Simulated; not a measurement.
# V_C (site 1) in SiC (P6_3mc), charge −2

One charge state (−2) of a vacancy in SiC (P6_3mc), run in a cell of 108 host atoms with 1 C taken out.

Main program and level: unnamed code; plane-wave PAW DFT, r2SCAN and PBEsol; relaxation and single points of a defect supercell at fixed charge in a uniform background.

## (1) Set-up

The cell holds 107 atoms: 54 Si and 53 C. Cell: a = 9.236 Å, b = 9.236 Å, c = 15.108 Å, α = 90.0°, β = 90.0°, γ = 120.0°. It derives from SiC (space group P6_3mc). Nearest the centre at fractional (0.556, 0.444, 0.542): Si88 at 1.89 Å, Si53 at 1.89 Å, Si100 at 1.89 Å, Si51 at 1.89 Å, C47 at 3.08 Å, C94 at 3.08 Å, C106 at 3.08 Å, C11 at 3.08 Å. The cell carries charge −2.

Known beforehand: the electronic dielectric constant, (7.09, 7.09, 7.35), and the static one, (10.43, 10.43, 10.95), computed on the host (DFPT, PBEsol, on the r2SCAN cell), and a cell off the functional's own equilibrium shifts the ionic part.

The cell's shortest repeat is 9.2 Å.

The total moment is held at 2 μB.

## (2) Geometry, r2SCAN

Each atom starts 0.05 Å or so off its site in a random direction: a symmetric start keeps its symmetry, and would miss off-centre moves and Jahn–Teller distortions. Forces are taken at one point at (¼, ¼, ¼). The cell holds 2 electrons more than the neutral one, with a uniform background that keeps it neutral on the whole. The moment is locked at 2 μB to get this spin state; other moments, where tried, are runs of their own.

Contents of qm2_M2.relax/input.yaml:

```yaml
crystal:
  lattice:
    - [3.07866498, 0.0, 0.0]
    - [-1.53933249, 2.66620208, 0.0]
    - [0.0, 0.0, 15.1078644]
  atoms:
    - { symbol: Si, position: [0.33333333, 0.66666667, 0.8329854] }
    - { symbol: Si, position: [0.66666667, 0.33333333, 0.3329854] }
    - { symbol: Si, position: [0.66666667, 0.33333333, 0.66650102] }
    - { symbol: Si, position: [0.33333333, 0.66666667, 0.16650102] }
    - { symbol: Si, position: [0.0, 0.0, 0.49972248] }
    - { symbol: Si, position: [0.0, 0.0, 0.99972248] }
    - { symbol: C, position: [0.0, 0.0, 0.87436694] }
    - { symbol: C, position: [0.0, 0.0, 0.37436694] }
    - { symbol: C, position: [0.33333333, 0.66666667, 0.70799668] }
    - { symbol: C, position: [0.66666667, 0.33333333, 0.20799668] }
    - { symbol: C, position: [0.66666667, 0.33333333, 0.54152848] }
    - { symbol: C, position: [0.33333333, 0.66666667, 0.04152848] }
  supercell: [3, 3, 1]
  defects: [{ vacancy: 58 }]
total_charge: -2
basis:
  ecutwfc: 500
  xc_grid: 2
hamiltonian:
  xc: r2scan
  pseudopotentials: { kind: paw, paw: { folder: soft_1 } }
kpoints:
  mp_grid: { grid: [1, 1, 1], shift: [0.25, 0.25, 0.25] }
magnetization:
  spin_polarized: true
  initial_magnetization: 2
  spin_locking: { lock_magnetization: hard }
scf:
  occupations: { method: fixed }
  max_iter: 60
output:
  forces: true
  charged_corrections:
    epsilon: [7.09, 7.09, 7.35]
    static_epsilon: [10.43, 10.43, 10.95]
relax:
  f_tol: 0.02
  max_steps: 80
  random_displacement: { amplitude: 0.05, seed: 7301 }
checkpoint:
  write: "../qm2_M2.relax.run"
  compress: false
  write_wavefunctions: true
  write_every: 100000
```

On the command line:

```sh
dft run input.yaml --threads 4 --pin off --max-ram 15073MiB --backend cpu --events-out ev --progress --plain --runs-dir out
```

Numbers of over 12 decimals in the logs are rounded to 6 here.

The log of the run:

```text
[... repeated set-up lines and file paths are left out, and long positions are rounded to six places ...]
Warning: This run holds its total moment fixed (magnetization.spin_locking.lock_magnetization: hard) and mixes its density by anderson or broyden (scf.mixing.algorithm, typed or taken by auto). [...]
Engine: dft, aarch64-unknown-linux-gnu
Pseudopotentials: kind: paw
Pseudopotential: Si, paw, valence charge 4, recommended cutoff 500 eV (meta_gga), soft_1/Si.paw
Pseudopotential: C, paw, valence charge 4, recommended cutoff 500 eV (meta_gga), soft_1/C.paw
Functional definition: r2SCAN
  parameter k0 = 0.174
  parameter k1 = 0.065
  parameter a1 = 4.9479
  exchange = r2scan_x(k0 = k0, k1 = k1, a1 = a1)
  correlation = r2scan_c
Crystal: 107 atoms, lattice volume = 1116.095 Å³
Basis set: ecut = 500 eV, 28399 PW (Γ), exchange–correlation on 144×144×240 points (8 copies of the dense FFT grid, shifted against one another)
Bands: 323, of which v1, the nominal top of the filled ones, is band 215 counted from 1 (214 counted from 0)
Symmetry: 1 space group operations
k-points: 1
Non-local potential: Si, projectors of the file, l = 0: 2, l = 1: 2, l = 2: 1
Non-local potential: C, projectors of the file, l = 0: 2, l = 1: 2, l = 2: 1
PAW form: soft (Blöchl's): semilocal exchange-correlation on the pseudo side does not see the compensation charge
PAW frozen core: Si, regenerated for the run's functional (the file was generated under x = pbe(κ = 0.804, μ = 0.219515), c = pbe(β = 0.066725))
PAW frozen core: C, regenerated for the run's functional (the file was generated under x = pbe(κ = 0.804, μ = 0.219515), c = pbe(β = 0.066725))
PAW one-centre angular grid: Si, 302 points (default); XC on 160 Gauss nodes
PAW one-centre angular grid: C, 302 points (default); XC on 219 of its mesh's 2255 points in the sphere
Initial density: superposition of atomic densities (chi_scale 0.1, normalization cell)
Starting moments: Σ|m| = 2 μB on 107 of 107 sites
Initial wavefunctions: pseudopotential atomic-orbital guess
Functional: x = r2scan, c = r2scan; τ floored in thin density (d = 2e-4 eV/Å³)
SCF iter   1: F=—  HF=-47920.457654 eV  |F-HF|=—  |Δ(HF+E_count)|=         —  Δρ=7.06e-2 (↑6.97e-2 ↓7.06e-2)  dr2=2.73e2  dr2_τ=7.28e0  dr2_m=6.21e-2  M=2.000 μB ∫|m|=2.001 μB  β_m=1.20  ethr=3.10e-3  ⟨swp⟩=5.0  Hψ=2211  notcnv=0  defer=208
preconditioner: auto → Resta (q_TF=auto, 2.327 Å⁻¹)  ε∞=3.8  [insulator: Δε(μ)=0.268 eV  Ē_g=13.658 eV  n_scr=244 (ndim 8)  ℏωp=23.0 eV  f_vac=0.000  ε∞_Penn≈3.8]
spin=Collinear: Resta preconditioning applied to the charge; magnetization (m = ρ↑ − ρ↓) channel mixes plain (no charge-response kernel on spin).
SCF iter   2: F=—  HF=-47867.495036 eV  |F-HF|=—  |Δ(HF+E_count)|=    5.30e1  Δρ=4.08e-2 (↑4.08e-2 ↓4.07e-2)  dr2=8.89e1  dr2_τ=3.68e-1  dr2_m=3.57e-3  M=2.000 μB ∫|m|=2.129 μB  β_m=1.20  ethr=3.10e-3  ⟨swp⟩=3.0  Hψ=1107  notcnv=0  defer=211  κ⁻¹=1.0e0(r=1)
SCF iter   3: F=—  HF=-47851.161574 eV  |F-HF|=—  |Δ(HF+E_count)|=    1.63e1  Δρ=1.55e-2 (↑1.54e-2 ↓1.55e-2)  dr2=7.57e0  dr2_τ=3.37e-2  dr2_m=4.40e-3  M=2.000 μB ∫|m|=2.498 μB  β_m=1.20  ethr=3.10e-3  ⟨swp⟩=3.0  Hψ=997  notcnv=0  defer=212  κ⁻¹=6.6e-2(r=2)
SCF iter   4: F=—  HF=-47851.864124 eV  |F-HF|=—  |Δ(HF+E_count)|=   7.03e-1  Δρ=1.05e-2 (↑1.05e-2 ↓1.04e-2)  dr2=2.79e0  dr2_τ=1.48e-2  dr2_m=5.75e-4  M=2.000 μB ∫|m|=2.674 μB  β_m=1.20  ethr=1.76e-3  ⟨swp⟩=3.0  Hψ=878  notcnv=0  defer=212  κ⁻¹=7.5e-3(r=3)
SCF iter   5: F=—  HF=-47852.257956 eV  |F-HF|=—  |Δ(HF+E_count)|=   3.94e-1  Δρ=4.13e-3 (↑4.07e-3 ↓4.13e-3)  dr2=4.60e-1  dr2_τ=2.66e-3  dr2_m=3.39e-4  M=2.000 μB ∫|m|=2.881 μB  β_m=1.20  ethr=6.48e-4  ⟨swp⟩=2.0  Hψ=557  notcnv=0  defer=212  κ⁻¹=3.0e-3(r=4)
SCF iter   6: F=—  HF=-47852.352025 eV  |F-HF|=—  |Δ(HF+E_count)|=   9.41e-2  Δρ=8.52e-4 (↑8.23e-4 ↓8.52e-4)  dr2=2.24e-2  dr2_τ=1.59e-4  dr2_m=7.46e-5  M=2.000 μB ∫|m|=2.978 μB  β_m=1.20  ethr=1.07e-4  ⟨swp⟩=3.5  Hψ=877  notcnv=0  defer=212  κ⁻¹=4.1e-5(r=5)
SCF iter   7: F=—  HF=-47852.354770 eV  |F-HF|=—  |Δ(HF+E_count)|=   2.74e-3  Δρ=4.03e-4 (↑4.03e-4 ↓3.76e-4)  dr2=6.88e-3  dr2_τ=2.96e-5  dr2_m=7.99e-5  M=2.000 μB ∫|m|=2.903 μB  β_m=1.20  ethr=5.22e-6  ⟨swp⟩=2.5  Hψ=768  notcnv=0  defer=212  κ⁻¹=1.8e-5(r=6)
SCF iter   8: F=—  HF=-47852.355553 eV  |F-HF|=—  |Δ(HF+E_count)|=   7.83e-4  Δρ=2.06e-4 (↑1.98e-4 ↓2.06e-4)  dr2=1.70e-3  dr2_τ=6.09e-6  dr2_m=9.80e-6  M=2.000 μB ∫|m|=2.880 μB  β_m=1.20  ethr=1.60e-6  ⟨swp⟩=3.0  Hψ=1078  notcnv=0  defer=212  κ⁻¹=2.9e-6(r=7)
SCF iter   9: F=—  HF=-47852.355908 eV  |F-HF|=—  |Δ(HF+E_count)|=   3.55e-4  Δρ=8.94e-5 (↑8.94e-5 ↓8.54e-5)  dr2=4.47e-4  dr2_τ=1.58e-6  dr2_m=7.48e-6  M=2.000 μB ∫|m|=2.886 μB  β_m=1.20  ethr=3.95e-7  ⟨swp⟩=2.5  Hψ=759  notcnv=0  defer=212  κ⁻¹=1.2e-6(r=8)
SCF iter  10: F=—  HF=-47852.356026 eV  |F-HF|=—  |Δ(HF+E_count)|=   1.18e-4  Δρ=2.80e-5 (↑2.54e-5 ↓2.80e-5)  dr2=8.05e-5  dr2_τ=1.44e-7  dr2_m=1.28e-6  M=2.000 μB ∫|m|=2.891 μB  β_m=1.20  ethr=1.04e-7  ⟨swp⟩=2.0  Hψ=752  notcnv=0  defer=212  κ⁻¹=4.2e-7(r=8)
SCF iter  11: F=—  HF=-47852.356031 eV  |F-HF|=—  |Δ(HF+E_count)|=   4.83e-6  Δρ=1.54e-5 (↑1.52e-5 ↓1.54e-5)  dr2=1.00e-5  dr2_τ=3.76e-8  dr2_m=1.75e-7  M=2.000 μB ∫|m|=2.894 μB  β_m=1.20  ethr=2.33e-9  ⟨swp⟩=3.0  Hψ=2139  notcnv=0  κ⁻¹=1.4e-6(r=8)
SCF iter  12: F=—  HF=-47852.356032 eV  |F-HF|=—  |Δ(HF+E_count)|=   4.92e-7  Δρ=9.12e-6 (↑7.79e-6 ↓9.12e-6)  dr2=4.69e-6  dr2_τ=1.36e-8  dr2_m=6.04e-8  M=2.000 μB ∫|m|=2.897 μB  β_m=1.20  ethr=2.33e-9  ⟨swp⟩=4.0  Hψ=1512  notcnv=0  κ⁻¹=5.7e-7(r=8)
SCF iter  13: F=-47852.356032 eV  HF=-47852.356032 eV  |F-HF|=1.76e-8  |Δ(HF+E_count)|=   3.19e-8  Δρ=5.23e-6 (↑4.91e-6 ↓5.23e-6)  dr2=1.06e-6  dr2_τ=4.08e-9  dr2_m=4.28e-9  M=2.000 μB ∫|m|=2.898 μB  ethr=1.09e-9  ⟨swp⟩=4.0  Hψ=1409  notcnv=0
SCF 1 converged in 13 iterations: F = -47852.356032 eV  dr2 = 1.06e-6
  greatest PAW one-centre occupation: 0.673 electrons in one spin orbital (limit 2), on the C atom at site 69 (counted from 0), in its partial waves of l = 0
relax step   1: F+E_penalty+E_count = -47852.35603161 eV  Δ(F+E_penalty+E_count) = +0.000e0 eV  max|allowed force component| = 2.265e0 eV/Å  Δτ_max = 0.0000 Å  (13 SCF iters, dr2 threshold 1.00e-5 eV, accepted)
[... the SCF cycles and remarks between the steps are left out from here to the last step ...]
relax step   2: F+E_penalty+E_count = -47855.33185250 eV  Δ(F+E_penalty+E_count) = -2.976e0 eV  max|allowed force component| = 1.272e0 eV/Å  Δτ_max = 0.1000 Å  (8 SCF iters, dr2 threshold 1.00e-4 eV, accepted)
[...]
SCF iter   2: F=—  HF=-47856.663741 eV  |F-HF|=—  |Δ(HF+E_count)|=   2.74e-5  Δρ=5.41e-5 (↑5.41e-5 ↓5.36e-5)  dr2=1.25e-4  dr2_τ=1.28e-7  dr2_m=1.27e-7  M=2.000 μB ∫|m|=2.205 μB  β_m=1.20  ethr=5.43e-8  ⟨swp⟩=2.0  Hψ=983  notcnv=0  defer=211  κ⁻¹=1.0e0(r=1)
SCF iter   3: F=—  HF=-47856.663747 eV  |F-HF|=—  |Δ(HF+E_count)|=   5.94e-6  Δρ=2.45e-5 (↑2.40e-5 ↓2.45e-5)  dr2=2.36e-5  dr2_τ=4.87e-8  dr2_m=5.30e-8  M=2.000 μB ∫|m|=2.205 μB  β_m=1.20  ethr=2.90e-8  ⟨swp⟩=2.0  Hψ=768  notcnv=0  defer=204  κ⁻¹=2.9e-1(r=2)
SCF iter   4: F=—  HF=-47856.663258 eV  |F-HF|=—  |Δ(HF+E_count)|=   4.89e-4  Δρ=8.66e-6 (↑8.30e-6 ↓8.66e-6)  dr2=2.70e-6  dr2_τ=8.54e-9  dr2_m=3.47e-8  M=2.000 μB ∫|m|=2.205 μB  β_m=1.20  ethr=5.48e-9  ⟨swp⟩=2.0  Hψ=775  notcnv=0  defer=204  κ⁻¹=9.8e-3(r=3)
SCF iter   5: F=—  HF=-47856.663259 eV  |F-HF|=—  |Δ(HF+E_count)|=   7.39e-7  Δρ=3.76e-6 (↑3.64e-6 ↓3.76e-6)  dr2=3.84e-7  dr2_τ=1.92e-9  dr2_m=5.97e-9  M=2.000 μB ∫|m|=2.205 μB  β_m=1.20  ethr=6.28e-10  ⟨swp⟩=2.5  Hψ=861  notcnv=0  defer=204  κ⁻¹=1.1e-3(r=4)
SCF iter   6: F=—  HF=-47856.663259 eV  |F-HF|=—  |Δ(HF+E_count)|=   1.26e-7  Δρ=1.94e-6 (↑1.90e-6 ↓1.94e-6)  dr2=1.05e-7  dr2_τ=5.07e-10  dr2_m=1.85e-9  M=2.000 μB ∫|m|=2.205 μB  β_m=1.20  ethr=2.33e-11  ⟨swp⟩=4.0  Hψ=1833  notcnv=0  κ⁻¹=5.6e-4(r=5)
SCF iter   7: F=-47856.663259 eV  HF=-47856.663259 eV  |F-HF|=4.10e-9  |Δ(HF+E_count)|=   4.08e-8  Δρ=6.40e-7 (↑6.32e-7 ↓6.40e-7)  dr2=1.38e-8  dr2_τ=7.27e-11  dr2_m=3.51e-10  M=2.000 μB ∫|m|=2.205 μB  ethr=2.33e-11  ⟨swp⟩=4.0  Hψ=1519  notcnv=0
SCF 10 converged in 7 iterations: F = -47856.663259 eV  dr2 = 1.38e-8
relax step  10: F+E_penalty+E_count = -47856.66325883 eV  Δ(F+E_penalty+E_count) = -4.578e-4 eV  max|allowed force component| = 1.361e-2 eV/Å  Δτ_max = 0.0036 Å  (7 SCF iters, accepted)
NSCF: frozen V_eff on 1 k-points
the band table was solved once a step of the walk had ended and its energy, with any forces and stress, was formed, with the checks that follow a solve (3395 applications of the Hamiltonian). They found nothing against the state; [...]
iter 1 solved again at ethr=3.21e-12 eV; its pass at ethr=3.10e-3 eV (dr2=1.38e-8 eV) is discarded
SCF iter   1: F=—  HF=-47856.663259 eV  |F-HF|=—  |Δ(HF+E_count)|=         —  Δρ=6.40e-7 (↑6.31e-7 ↓6.40e-7)  dr2=1.38e-8  dr2_τ=7.27e-11  dr2_m=3.50e-10  M=2.000 μB ∫|m|=2.205 μB  β_m=1.20  ethr=3.21e-12  ⟨swp⟩=1.0  Hψ=1796  notcnv=0
SCF iter   2: F=-47856.663259 eV  HF=-47856.663259 eV  |F-HF|=3.00e-9  |Δ(HF+E_count)|=   4.59e-9  Δρ=4.49e-7 (↑4.48e-7 ↓4.49e-7)  dr2=6.54e-9  dr2_τ=3.25e-11  dr2_m=2.85e-11  M=2.000 μB ∫|m|=2.205 μB  ethr=3.20e-12  ⟨swp⟩=3.5  Hψ=1100  notcnv=0
SCF 11 converged in 2 iterations: F = -47856.663259 eV  dr2 = 6.54e-9
NSCF: frozen V_eff on 1 k-points
the band table was solved once a step of the walk had ended and its energy, with any forces and stress, was formed, with the checks that follow a solve (2095 applications of the Hamiltonian). They found nothing against the state; [...]
SCF converged after 2 iterations
Stability not checked: this state was not tested for a lower state beside it, because the mixer in use, unlike msr1, does not test its closes by its own steps (another_mixer; see scf.mixing.algorithm and scf.lower_state_search)
Magnetization: 2.0000 μB (216.0000 up, 214.0000 down)
Absolute magnetization: 2.2112 μB (∫|ρ↑−ρ↓|, with the PAW one-centre terms)
Spin contamination: 0.0182 ħ² per cell (⟨S²⟩ above its minimum at these occupations)
Per-site moments (μB) at R_I (Å): [(8.818876688156983e-5, 0.774200), (0.000914929, 0.767847), (0.000425891, 0.772681), [... 104 left out ...]
Free energy (F): -47856.663259 eV
Harris-Foulkes:  -47856.663259 eV  (|F-HF|=3.00e-9)
Internal energy: -47856.663259 eV  (E = F + TS)
E sigma→0 (E₀):  -47856.663259 eV
Fermi energy:    11.215952 (↑ 11.215952, ↓ 10.903137) eV
--- Per-component energies (eV) ---
  E_band       = 1351.967080
  E_kinetic    = 7141.286552
  E_local      = -5111.229949  (includes V_loc(G=0)·N_el)
  E_nonlocal   = 2362.540473
  E_hartree    = 1741.950837
  E_xc         = -5447.521635
  E_vxc        = -6321.892553  (∫ρ·V_xc dr)
  E_paw        = -33372.900902  (= ΣΔE_a)
  E_vpaw       = -496.925582  (= ΣTr[D̂ρ^β])
  E_aug_tail   = 0.000804  (compensation charges beyond the density's cutoff)
  E_vtau       = 294.285600  (kinetic-family band-sum trace: ∫τ·v_τ [+ j·A + Jᵃ·Aᵃ] dr)
  E_ewald      = -15165.349036
  E_core_change = -5.440403  (= ΣΔE_core)
  E_smearing   = -0.000000  (= −TS)
  E_closure    = -0.000000  (closes the sum)
  E_deformation_potential = -35.943400  (in the stress; not in F)
  Σ components = -47856.663259   (vs F -47856.663259, Δ=0.00e0)
--- Forces (eV/Å), atoms counted from 1 ---
  atom   1  Si    -0.00092377     0.00106606    -0.00139628
  atom   2  Si    -0.00051752    -0.00078865     0.00248113
  [... 8 atoms left out ...]
  atom  11  C     -0.00208815    -0.00313039    -0.00074588
  [... 11 atoms left out ...]
  atom  23  C     -0.00515421    -0.00195092    -0.00101700
  [... 23 atoms left out ...]
  atom  47  C     -0.00454317     0.00438726    -0.00063048
  [... 3 atoms left out ...]
  atom  51  Si    -0.00689370    -0.00395775     0.00258127
  [... 1 atom left out ...]
  atom  53  Si     0.00173557     0.00370373     0.00472360
  [... 16 atoms left out ...]
  atom  70  C     -0.00340477     0.00085547     0.00098966
  [... 17 atoms left out ...]
  atom  88  Si     0.00859309     0.00763640    -0.00444610
  [... 5 atoms left out ...]
  atom  94  C     -0.00544562    -0.00456240    -0.00324522
  [... 5 atoms left out ...]
  atom 100  Si     0.00359855    -0.01362064     0.00239011
  [... 5 atoms left out ...]
  atom 106  C      0.00124760     0.00564308    -0.00064851
  [... 1 atom left out ...]
  max |Σ_I F_I| component: 6.94e-2 eV/Å
--- Charged-cell corrections in eV (Makov–Payne, q = -2.000 e, ε = [10.430, 10.430, 10.950]) ---
  F (periodic)     = -47856.663259  (uncorrected; the corrections below are reported, never added to it)
  E_corr1          = +0.666091  (monopole, q²α_M/2ε̄L, of the cell on which ε is isotropic)
  F Makov-Payne    = -47855.997168  (F + E_corr1; no measured alignment; for a localised charge, not one spread in a band: unchecked)
  no potential alignment in this run, which stands beside a crystal: run the host's input off dft write-host-input, and read the two finished runs by dft place-levels (neither reads a slab, a wire or a sheet, whose cell leaves a vacuum)
--- Band table (eV) ---
  k-point 0 ↑: bands = ["-6.5944", "-6.1887", "-6.1200", "-6.0893", [... 315 left out ...] "17.9944", "18.0396", "18.0638", "18.0884"]
  k-point 0 ↓: bands = ["-6.5885", "-6.1733", "-6.1145", "-6.0826", [... 315 left out ...] "18.0111", "18.0610", "18.0928", "18.1286"]
--- Relaxed structure (10 steps of the walk, 9 accepted, 0 SCFs on fresh bases) ---
  F+E_penalty+E_count = -47856.66325883 eV   max|allowed force component| = 1.361e-2 eV/Å
  atoms:
    - { symbol: Si, position: [0.112271, 0.222399, 0.832017] }
    - { symbol: Si, position: [0.220311, 0.110539, 0.333769] }
    [... 8 atoms left out ...]
    - { symbol: C, position: [0.219425, 0.107705, 0.540947] }
    [... 11 atoms left out ...]
    - { symbol: C, position: [0.223820, 0.442523, 0.541210] }
    [... 23 atoms left out ...]
    - { symbol: C, position: [0.553487, 0.108745, 0.541191] }
    [... 3 atoms left out ...]
    - { symbol: Si, position: [0.564078, 0.458293, 0.653426] }
    [... 1 atom left out ...]
    - { symbol: Si, position: [0.352264, 0.334406, 0.501105] }
    [... 16 atoms left out ...]
    - { symbol: C, position: [0.554993, 0.779291, 0.542164] }
    [... 17 atoms left out ...]
    - { symbol: Si, position: [0.646658, 0.336918, 0.501996] }
    [... 5 atoms left out ...]
    - { symbol: C, position: [0.884299, 0.443136, 0.541316] }
    [... 5 atoms left out ...]
    - { symbol: Si, position: [0.658547, 0.648961, 0.511197] }
    [... 5 atoms left out ...]
    - { symbol: C, position: [0.890846, 0.780391, 0.542226] }
    [... 1 atom left out ...]
```

Elapsed: 10 min, on 4 threads of Arm Neoverse V2, shared host; peak memory 5.2 GiB.

Step by step:

| step | energy less that of the first step (eV) | largest force component (eV/Å) |
| --- | --- | --- |
| 1 | 0.0000 | 2.2652 |
| 2 | -2.9758 | 1.2720 |
| 3 | -4.1484 | 0.3974 |
| 4 | -4.2211 | 0.2726 |
| 5 | -4.2365 | 0.3657 |
| 6 | -4.2838 | 0.2393 |
| 7 | -4.0178 | 1.1178 |
| 8 | -4.3041 | 0.0951 |
| 9 | -4.3068 | 0.0461 |
| 10 | -4.3072 | 0.0136 |

Relaxation step 7 was tried and not accepted.

The atoms that moved most (Å, from the sites as typed, ahead of the random displacement, the mean shift of all atoms taken out):

| atom | dx | dy | dz | length |
| --- | --- | --- | --- | --- |
| Si51 | 0.016 | 0.113 | -0.200 | 0.230 |
| Si100 | 0.008 | -0.140 | 0.171 | 0.221 |
| Si88 | -0.200 | 0.031 | 0.032 | 0.205 |
| Si53 | 0.171 | 0.010 | 0.018 | 0.172 |
| C45 | 0.005 | 0.043 | -0.035 | 0.055 |
| Si37 | 0.008 | 0.023 | -0.047 | 0.053 |
| C103 | -0.010 | -0.022 | 0.042 | 0.049 |
| Si97 | -0.025 | -0.017 | 0.034 | 0.046 |

The largest force component ends at 0.0136 eV/Å, within the tolerance of 0.02 eV/Å. The energy fell by 4.31 eV, counted from the randomly displaced start.

Neighbours of the ideal centre at the end:

| atom | distance (Å) |
| --- | --- |
| Si51 | 1.694 |
| Si100 | 1.699 |
| Si88 | 1.699 |
| Si53 | 1.739 |
| C45 | 3.030 |
| C103 | 3.038 |
| C94 | 3.042 |
| C23 | 3.055 |
| C47 | 3.091 |
| C91 | 3.094 |
| C57 | 3.094 |
| C70 | 3.095 |
| C106 | 3.100 |
| C11 | 3.107 |
| C92 | 3.112 |

(Part 1 of 2 ends here.)

[Logs are printed without paths, hosts, clocks, repeated set-up lines and the standing remarks that a program may print on its own settings, such as how far it seeks lower states.]

[Hosts, paths, dates, database ids (printed as entryN), source tags and the programs' standing remarks are cut or masked in the printed files.]

[A defect's name tells the site on which it was built; relaxed atoms can leave that site.]

[For some hosts the program warned that the k-mesh of the response run may be too coarse for force constants and the static dielectric constant; such warnings are not shown here.]
